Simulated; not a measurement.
# Decaying states in the gap of Cu2S, part 3 of 3

How good a tunnel barrier is Cu2S, and along which direction does it leak most?

PBE DFT, plane waves, PAW files (the session's first sound run).

So far, gap on the k-mesh (eV): step 2 (the bulk crystal and its band edges) 1.20; step 5 (band edges under strain, strain -0.03) 0.981; step 7 (band edges under strain, strain 0.03) 1.41.

**9. A check of the settings: output.transmission.temperature = 150.0**

This step: PBE DFT, plane waves, PAW files; complex bands by layer matching along the plane's normal; changed: output.transmission.temperature = 150.0.

This run repeats an earlier one, its twin (the complex run, plane (001)), with one setting changed (output.transmission.temperature; files written aside). It is meant to test how the leads' temperature enters. Where the input is shown as a difference, that is against the step before, not the twin.

input.yaml reads:

```yaml
crystal:
  lattice:
    - [5.4332595282, 0.0, 0.0]
    - [2.1972844209, 4.9691297301, 0.0]
    - [0.0469225683, 0.0305567114, 5.627616]
  atoms:
    - { symbol: Cu, position: [0.5, 0.5, 0.5] }
    - { symbol: Cu, position: [0.0, 0.5, 0.5] }
    - { symbol: Cu, position: [0.5, 0.0, 0.5] }
    - { symbol: Cu, position: [0.5, 0.5, 0.0] }
    - { symbol: S, position: [0.682458, 0.682458, 0.755148] }
    - { symbol: S, position: [0.317542, 0.317542, 0.244852] }
kpoints:
  mp_grid: { grid: [5, 5, 4] }
scf:
  occupations: { method: fixed }
hamiltonian:
  xc: pbe
output:
  eigenvalues: true
  transmission:
    leads: [[0, 0]]
    kpoints: [[0.0, 0.0], [0.5, 0.0]]
    e_range: [-1.0, 2.2]
    de: 0.05
    temperature: 150.0
```

The run is started by

```bash
dft run input.yaml --threads 2 --pin off --max-ram 4096MiB --backend cpu --events-out ev --progress --plain --runs-dir out
```

Numbers of over 12 decimals in the logs are rounded to 6 here.

What it wrote:

```text
[...]
Crystal: 6 atoms, lattice volume = 151.938 Å³
Basis set: ecut = 420 eV, 2951 PW (Γ)
Bands: 53, of which v1, the nominal top of the filled ones, is band 44 counted from 1 (43 counted from 0)
Symmetry: 4 space group operations
[...]
k-points: 33 of 100
[...]
SCF iter   1: F=—  HF=-28305.270537 eV  |F-HF|=—  |Δ(HF+E_count)|=         —  Δρ=2.19e-3  dr2=5.83e-3  ethr=1.77e-3  ⟨swp⟩=4.2  Hψ=5876  notcnv=0  defer=221
[...]
SCF iter  12: F=-28305.270992 eV  HF=-28305.270992 eV  |F-HF|=1.47e-9  |Δ(HF+E_count)|=  5.78e-10  Δρ=2.99e-6  dr2=1.48e-8  ethr=1.14e-10  ⟨swp⟩=1.1  Hψ=4395  notcnv=0
SCF 1 converged in 12 iterations: F = -28305.270992 eV  dr2 = 1.48e-8
[...]
transmission: 7 of 14 steps passed
transmission: 14 of 14 steps passed
SCF converged after 12 iterations
Free energy (F): -28305.270992 eV
[...]
Internal energy: -28305.270992 eV  (E = F + TS)
E sigma→0 (E₀):  -28305.270992 eV
Fermi energy:    4.470579 eV
[...]
--- Band table (eV; the first three rows and the last of 33) ---
  k-point 0: bands = [... 40 lower, 3.4053, 3.8894, 4.2735, 4.4706, 5.6724, 6.5881, 7.2924, 8.5297, ... 5 higher]
  k-point 1: bands = [... 40 lower, 3.3170, 3.4041, 4.3301, 4.4299, 6.5323, 7.1985, 7.3234, 8.1940, ... 5 higher]
  k-point 2: bands = [... 40 lower, 3.3329, 3.4019, 4.3761, 4.3792, 7.3085, 7.4872, 7.9466, 8.2507, ... 5 higher]
  k-point 32: bands = [... 40 lower, 3.1576, 3.3004, 3.8685, 4.1755, 7.6021, 7.6923, 8.4723, 8.9283, ... 5 higher]
--- Transmission ---
  basis      : 235 plane waves across, 7 finite elements along
  points     : 2, as listed
[...]
crystal 0  : S2Cu4, at the sites [0, 0], period 5.6276 Å: whole cells are its period
[...]
channels       : 0.000000e0 a spin
[...]
slowest decay  : 0.1580 /Å at (0.0000, 0.0000)
```

Wall time 2.6 min (2 threads of Arm Neoverse N1, shared host); peak memory 0.69 GiB.

Numbers from this step:

```
free energy                                               : -28305.2710 eV
Fermi energy                                              : 4.471 eV
gap on the k-mesh                                         : 1.202 eV
level to which the leads are filled                       : 0.6009 eV from the Fermi level
decay constant at the filling level, zone centre          : 0.1580 Å⁻¹
decay constant at the filling level, slowest listed point : 0.158 Å⁻¹
```

K parallel (0, 0); values up to 1.5 1/Å, a degenerate pair printed once or twice; energies at which all values exceed this have no row. The Im kz of the slowest decaying states by energy, zero at the highest filled level on the SCF mesh:

| energy (eV) | decay 1 (Å⁻¹) | decay 2 (Å⁻¹) | decay 3 (Å⁻¹) | decay 4 (Å⁻¹) |
| --- | --- | --- | --- | --- |
| -1.00 | 0.196 | 0.215 | 0.417 | 0.503 |
| -0.85 | 0.267 | 0.268 | 0.394 | 0.599 |
| -0.75 | 0.292 | 0.301 | 0.378 | 0.652 |
| -0.60 | 0.317 | 0.339 | 0.347 | 0.695 |
| -0.50 | 0.0813 | 0.319 | 0.326 | 0.359 |
| -0.35 | 0.137 | 0.245 | 0.321 | 0.381 |
| -0.25 | 0.152 | 0.296 | 0.391 | 0.763 |
| -0.10 | 0.0945 | 0.147 | 0.381 | 0.708 |
| 0.00 | 0.00695 | 0.159 | 0.381 | 0.664 |
| 0.15 | 0.167 | 0.447 | 0.574 | 0.589 |
| 0.30 | 0.169 | 0.501 | 0.587 | 0.602 |
| 0.40 | 0.168 | 0.498 | 0.599 | 0.654 |
| 0.55 | 0.161 | 0.499 | 0.520 | 0.603 |
| 0.65 | 0.154 | 0.477 | 0.500 | 0.611 |
| 0.80 | 0.138 | 0.431 | 0.502 | 0.634 |
| 0.90 | 0.124 | 0.407 | 0.503 | 0.673 |
| 1.05 | 0.0916 | 0.374 | 0.504 | 0.680 |
| 1.20 | 0.0104 | 0.342 | 0.503 | 0.646 |
| 1.30 | 0.321 | 0.502 | 0.626 | 0.876 |
| 1.45 | 0.289 | 0.498 | 0.598 | 0.834 |
| 1.55 | 0.266 | 0.495 | 0.580 | 0.807 |
| 1.70 | 0.227 | 0.489 | 0.554 | 0.770 |
| 1.80 | 0.198 | 0.484 | 0.536 | 0.747 |
| 1.95 | 0.144 | 0.475 | 0.508 | 0.713 |
| 2.05 | 0.0911 | 0.468 | 0.488 | 0.691 |
| 2.20 | 0.454 | 0.456 | 0.659 | 1.07 |

K parallel (0, 0). Table of Re kz of states that move upwards by energy, zero at the highest filled level on the SCF mesh:

| energy (eV) | channel 1 (Å⁻¹) | channel 2 (Å⁻¹) |
| --- | --- | --- |
| -1.00 | -0.222 | - |
| -0.90 | -0.186 | - |
| -0.80 | -0.148 | - |
| -0.65 | -0.0786 | - |
| -0.55 | - | - |
| -0.45 | - | - |
| -0.35 | - | - |
| -0.25 | - | - |
| -0.10 | 0.462 | - |
| 0.00 | - | - |
| 0.10 | - | - |
| 0.20 | - | - |
| 0.30 | - | - |
| 0.45 | - | - |
| 0.55 | - | - |
| 0.65 | - | - |
| 0.75 | - | - |
| 0.90 | - | - |
| 1.00 | - | - |
| 1.10 | - | - |
| 1.20 | - | - |
| 1.30 | 0.0786 | - |
| 1.45 | 0.130 | - |
| 1.55 | 0.157 | - |
| 1.65 | 0.183 | - |
| 1.75 | 0.207 | - |
| 1.85 | 0.230 | - |
| 2.00 | 0.265 | - |
| 2.10 | 0.288 | - |
| 2.20 | 0.101 | 0.311 |

K parallel (0.5, 0); values up to 1.5 1/Å, a degenerate pair printed once or twice; energies at which all values exceed this have no row. The Im kz of the slowest decaying states by energy, zero at the highest filled level on the SCF mesh:

| energy (eV) | decay 1 (Å⁻¹) | decay 2 (Å⁻¹) | decay 3 (Å⁻¹) | decay 4 (Å⁻¹) |
| --- | --- | --- | --- | --- |
| -1.000 | 0.172 | 0.571 | 0.836 | 0.904 |
| -0.800 | 0.0719 | 0.187 | 0.667 | 0.907 |
| -0.600 | 0.190 | 0.247 | 0.744 | 0.940 |
| -0.400 | 0.116 | 0.247 | 0.300 | 0.782 |
| -0.200 | 0.104 | 0.439 | 0.487 | 0.789 |
| 0.000 | 0.181 | 0.394 | 0.615 | 0.842 |
| 0.200 | 0.208 | 0.393 | 0.658 | 0.880 |
| 0.400 | 0.220 | 0.395 | 0.678 | 0.911 |
| 0.600 | 0.223 | 0.395 | 0.687 | 0.932 |
| 0.800 | 0.218 | 0.393 | 0.690 | 0.944 |
| 1.000 | 0.206 | 0.387 | 0.689 | 0.946 |
| 1.200 | 0.187 | 0.378 | 0.684 | 0.940 |
| 1.400 | 0.157 | 0.365 | 0.677 | 0.930 |
| 1.600 | 0.108 | 0.347 | 0.667 | 0.924 |
| 1.800 | 0.323 | 0.656 | 0.893 | 1.06 |
| 2.000 | 0.291 | 0.642 | 0.853 | 1.09 |
| 2.200 | 0.240 | 0.628 | 0.817 | 1.11 |

The temperature enters the conductance and not T(E) itself. No conductance was computed here for it to change.

**10. What came out**

```
band gap                                         : 1.20 eV
least decay constant at mid-gap, normal to (001) : 0.158 Å⁻¹
least decay constant on a mesh, normal to (001)  : 0.158 Å⁻¹
least decay constant, strain -0.03               : 0.140 Å⁻¹
least decay constant, strain +0.03               : 0.176 Å⁻¹
```

With PBE, the slowest decay at the wavevectors tried is κ = 0.158 Å⁻¹, normal to (001). Through such a film the transmission near mid-gap falls as exp(−2κd), a factor of ten every 7.3 Å. A free electron under a barrier of half the gap would need a mass of 0.16 mₑ to decay at this rate. A semilocal functional narrows gaps, so real decay constants are likely larger.

[Logs are printed without paths, hosts, clocks, repeated set-up lines and the standing remarks that a program may print on its own settings, such as how far it seeks lower states.]

[Hosts, paths, dates, database ids (printed as entryN), source tags and the programs' standing remarks are cut or masked in the printed files.]
